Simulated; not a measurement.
# Bands, cutoff and cost in G0W0 for GeAs (P-1), part 2 of 2

Aim: see how the G0W0 gap of GeAs (P-1) on LDA moves with empty bands and screening cutoff, and what each rung costs.

G0W0 on LDA, plane waves, PAW. Known limits of the many-body steps: not at the basis limit; screening runs away on this mesh; no spin-orbit coupling; coarse k mesh.

So far. Step 4 (878 empty bands, screening to 130 eV): Against the run with 4×4×2 mesh, 408 empty bands, screening to 78 eV, the gap moves by +0.02 eV.

## 5. Changing the frequency model: 4×4×2 mesh, 408 empty bands, screening to 78 eV, plasmon pole

A plasmon pole stands in for the full frequency dependence of the screening; this run shows what that costs in accuracy. Bands and cutoff differ from the step before, so it is read against an earlier run that matches them.

File input.yaml:

```yaml
crystal:
  lattice:
    - [3.809960537, 0.001389526, -0.0012181437]
    - [1.9021475307, 7.4185883367, -0.3943153868]
    - [0.0023216536, 1.8711395419, 9.1323759766]
  atoms:
    - { symbol: Ge, position: [0.2510184794, 0.4978583377, 0.2149353356] }
    - { symbol: Ge, position: [0.7489815206, 0.5021416623, 0.7850646644] }
    - { symbol: Ge, position: [0.3758913918, 0.2482705518, 0.0734264158] }
    - { symbol: Ge, position: [0.6241086082, 0.7517294482, 0.9265735842] }
    - { symbol: Ge, position: [0.9307196347, 0.1385984007, 0.4108530784] }
    - { symbol: Ge, position: [0.0692803653, 0.8614015993, 0.5891469216] }
    - { symbol: As, position: [0.6460427981, 0.7077281778, 0.191331586] }
    - { symbol: As, position: [0.3539572019, 0.2922718222, 0.808668414] }
    - { symbol: As, position: [0.972992444, 0.0541104297, 0.1624129269] }
    - { symbol: As, position: [0.027007556, 0.9458895703, 0.8375870731] }
    - { symbol: As, position: [0.3346671312, 0.3307145391, 0.460748272] }
    - { symbol: As, position: [0.6653328688, 0.6692854609, 0.539251728] }
kpoints:
  mp_grid: { grid: [4, 4, 2] }
hamiltonian:
  xc: lda
scf:
  occupations: { method: fixed }
gw:
  n_empty_bands: 408
  ecut_chi: 78
  qp_bands: [v4, c4]
  qp_kpoints: band_edges
  screening: { model: godby_needs }
```

On the command line:

```bash
> dft run input.yaml --threads 3 --pin off --max-ram 92160MiB --backend cuda --events-out ev --progress --plain --runs-dir out --devices 1 --max-vram 13GiB
```

Numbers of over 12 decimals in the logs are rounded to 6 here.

What it wrote:

```text
GPUs: using 1 of 1 available (devices: 1).
[...]
GPU FFT provider: cuFFT
GPU libraries: cuBLAS 13.8.2, cuFFT 12.4.0, cuSOLVER 12.3.4
Crystal: 12 atoms, lattice volume = 260.905 Å³
Basis set: ecut = 420 eV, 5125 PW (Γ)
Bands: 105, of which v1, the nominal top of the filled ones, is band 87 counted from 1 (86 counted from 0)
Symmetry: 2 space group operations
[...]
k-points: 20 of 32
[...]
1    91     10.9090    -9.2525    -3.9479   -13.6371  0.7907    11.3468    11.3456  root
[...]
19    88      9.7695    -9.8092    -3.4261   -13.6730  0.7945    10.2082    10.2072  root
    19    89     10.0793   -10.4169    -3.4297   -14.3488  0.7907    10.5828    10.5815  root
    19    90     10.1101    -9.6244    -3.4918   -13.5158  0.7934    10.5106    10.5097  root
    19    91     11.0919    -8.2135    -3.9559   -12.4516  0.7940    11.3745    11.3741  root
[key lines of the parts left out:]
SCF converged after 7 iterations
Free energy (F): -53936.500662 eV
Fermi energy:    9.355550 eV
```

Wall time 2.1 min (1 × NVIDIA H100 80GB HBM3 (shared by 6 runs) with 3 threads of AMD EPYC 7R13 (Zen 3), shared host); peak memory 3.1 GiB.

This step gave:

| Quantity | Value |
| --- | --- |
| bands summed | 495 |
| plasmon-pole fit frequency | 30.32 eV |
| RPA ε∞ on this mesh (eigenvalues) | 24.25, 24.71, 231.1 |
| plane waves in the screening matrix | 419 |
| G0W0 gap on the mesh | 0.4409 eV |
| k of the valence top | 0, -0.5, -0.5 |
| k of the conduction bottom | 0, -0.5, -0.5 |
| starting gap on the mesh | 0.1653 eV |
| least direct G0W0 gap on the computed points | 0.4409 eV |

Against the run with 4×4×2 mesh, 408 empty bands, screening to 78 eV, the gap moves by −0.04 eV.

## 6. Changing the files: 4×4×2 mesh, 408 empty bands, screening to 78 eV, hard PAW files

Other atomic data (hard PAW) test the pseudisation: the cutoff goes from 420 to 820 eV, with the same valence electrons.

Edit input.yaml of step 5 so:

```diff
@@ -22,2 +22,3 @@
   xc: lda
+  pseudopotentials: { kind: paw, source: dft }
 scf:
@@ -29,2 +30,2 @@
   qp_kpoints: band_edges
-  screening: { model: godby_needs }
+  screening: { model: contour_deformation }
```

What it wrote:

```text
GPUs: using 1 of 1 available (devices: 1).
[...]
GPU FFT provider: cuFFT
GPU libraries: cuBLAS 13.8.2, cuFFT 12.4.0, cuSOLVER 12.3.4
Crystal: 12 atoms, lattice volume = 260.905 Å³
Basis set: ecut = 820 eV, 13877 PW (Γ)
Bands: 105, of which v1, the nominal top of the filled ones, is band 87 counted from 1 (86 counted from 0)
Symmetry: 2 space group operations
[...]
k-points: 20 of 32
[...]
19    87      8.9999   -15.3484     1.1045   -14.2811  0.7161     9.0366     9.0372  root
    19    88     10.4339    -9.8288    -3.3602   -13.6901  0.7364    10.8794    10.9351  root
    19    89     10.7439   -10.4377    -3.3880   -14.3669  0.7284    11.2321    11.2851  root
    19    90     10.7740    -9.6395    -3.4241   -13.5291  0.7316    11.1803    11.2395  root
    19    91     11.7552    -8.2187    -3.8987   -12.4545  0.7288    12.0576    12.0923  root ?
[key lines of the parts left out:]
SCF converged after 10 iterations
Free energy (F): -53957.537704 eV
Fermi energy:    10.018877 eV
```

Run time: 2.7 min. Hardware: 1 × NVIDIA H100 80GB HBM3 (shared by 6 runs) with 3 threads; peak memory 4.2 GiB.

This step gave:

```yaml
bands_summed: 495
rpa_eps_infinity_on_this_mesh_eigenvalues: 24.22, 24.68, 224.8
plane_waves_in_the_screening_matrix: 419
g0w0_gap_on_the_mesh: 0.4822 eV
k_of_the_valence_top: 0, -0.5, -0.5
k_of_the_conduction_bottom: 0, -0.5, -0.5
starting_gap_on_the_mesh: 0.1674 eV
least_direct_g0w0_gap_on_the_computed_points: 0.4822 eV
```

Against the run with 4×4×2 mesh, 408 empty bands, screening to 78 eV, the gap moves by +0.002 eV.

## 7. The runs together

Times are wall times on 1 × NVIDIA H100 80GB HBM3 (shared by 6 runs) with 3 threads of AMD EPYC 7R13 (Zen 3), shared host, good to a factor of about two.

```csv
mesh,files,frequency,bands summed,cutoff (eV),start (eV),G0W0 (eV),time,host memory (GiB)
4×4×2,default PAW,contour deformation,231,39,0.165,0.395,37 s,1.6
4×4×2,default PAW,contour deformation,495,78,0.165,0.480,72 s,2.7
4×4×2,default PAW,contour deformation,965,130,0.165,0.502,3.7 min,5.7
4×4×2,default PAW,plasmon pole,495,78,0.165,0.441,2.1 min,3.1
4×4×2,hard PAW,contour deformation,495,78,0.167,0.482,2.7 min,4.2
```

The parts of the quasiparticle energy at the two band edges (eV; QP = start + Σx + Σc − Vxc):

```csv
run,edge,start,Σx,Σc,Vxc,Z,QP
231 bands,valence top,9.36,-14.51,0.34,-14.88,0.74,10.07
231 bands,conduction bottom,9.52,-10.92,-2.69,-14.55,0.74,10.47
495 bands,valence top,9.36,-14.51,-0.11,-14.88,0.73,9.62
495 bands,conduction bottom,9.52,-10.92,-3.06,-14.55,0.73,10.10
965 bands,valence top,9.36,-14.51,-0.35,-14.88,0.73,9.38
965 bands,conduction bottom,9.52,-10.92,-3.27,-14.55,0.73,9.89
```

## 8. Outcome

```yaml
231_bands_39_ev: 0.395 eV
495_bands_78_ev: 0.480 eV
965_bands_130_ev: 0.502 eV
estimated_limit_in_bands_and_cutoff: 0.53 eV
mesh_and_start: 4×4×2, LDA
```

**Reading.** A line in one over the bands through the two highest rungs gives 0.53 eV, +0.02 eV from the top rung; the pair below gives 0.55 eV, so the series converges faster than that law. The rungs stand 0.13 eV (231 bands), 0.05 eV (495 bands) and 0.02 eV (965 bands) from it. From 231 to 965 bands the gap moves by +0.11 eV while the time grows 6.0-fold. Σc changes by −0.69 eV at the valence top and −0.58 eV at the conduction bottom, so the levels themselves move more than the gap between them. The plasmon-pole model gives −0.04 eV against contour deformation, 12 % of the correction, and saved no time in this program. Hard PAW files move the gap by +0.002 eV at equal bands and cutoff, +0.002 eV of it in the start. The cheapest rung within 0.1 eV of this estimate is that with 495 bands (72 s). The 4×4×2 mesh is coarse for this cell (its supercell is 15 Å along the shortest edge). The RPA ε∞ on it, from the LDA start, is 24.26, 24.71 and 231.31; such meshes misread the long-range screening, most where the gap is narrow. On this mesh the RPA ε∞ passes 90, more than nearly any semiconductor shows; a coarse mesh does this where one point with a narrow direct gap carries much weight. The screening is then too strong, and the G0W0 gap should not be taken as the material's. The many-body steps are scalar-relativistic: spin-orbit coupling is not in them.

[Paths, hosts, dates, memory and timing lines, banners, echoed tables and standing remarks are left out of the program output.]

[Logs are printed without paths, hosts, clocks, repeated set-up lines and the standing remarks that a program may print on its own settings, such as how far it seeks lower states.]

[Runs of the session that timed out or met a known fault of the program may be left out.]

[Cells called generated may have been cut or substituted from an entry of the Crystallography Open Database or the Materials Project.]

[Hosts, paths, dates, database ids (printed as entryN), source tags and the programs' standing remarks are cut or masked in the printed files.]
